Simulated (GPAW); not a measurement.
An input for GPAW 26.7.0 (LiHF2 (R-3m)):

```python
import json
import numpy as np
from gpaw.mpi import world
from gpaw import GPAW

calc = GPAW('gs.gpw').fixed_density(kpts={'size': (6, 6, 6), 'gamma': True},
    nbands=56,
    convergence={'bands': 48},
    txt='nscf.txt')
calc.write('full.gpw', mode='all')
res = {}
kpts = calc.get_ibz_k_points()
res['kpts'] = kpts
res['eigenvalues'] = [calc.get_eigenvalues(kpt=k) for k in range(len(kpts))]
res['n_electrons'] = calc.get_number_of_electrons()

if world.rank == 0:
    with open('result.json', 'w') as f:
        json.dump(res, f, default=lambda x: x.tolist())
```

```sh
mpirun -n 4 gpaw python run.py
```

The stored states that it reads are on a 6×6×6 mesh. Symmetry: R-3m, No. 166, trigonal system. Conventional cell: a = 2.934 Å, b = 2.934 Å, c = 13.100 Å, α = 90.00°, β = 90.00°, γ = 120.00°. Nearest to Li lie 6 F at 1.99 Å. H has 2 F at 1.14 Å nearest. F has 1 H at 1.14 Å and 3 Li at 1.99 Å nearest. Farther neighbours and most contacts between anions are not listed.

**Question.** How long will it take on 4 MPI ranks of Arm Neoverse V1, shared host, and how much memory?

It took 24 s; on shared hardware allow 12 s to 48 s. Peak host memory was 0.76 GiB.

[Paths, hosts, dates, memory and timing lines, banners, echoed tables and standing remarks are left out of the program output.]

[Logs are printed without paths, hosts, clocks, repeated set-up lines and the standing remarks that a program may print on its own settings, such as how far it seeks lower states.]

[Runs of the session that timed out or met a known fault of the program may be left out.]

[Hosts, paths, dates, database ids (printed as entryN), source tags and the programs' standing remarks are cut or masked in the printed files.]
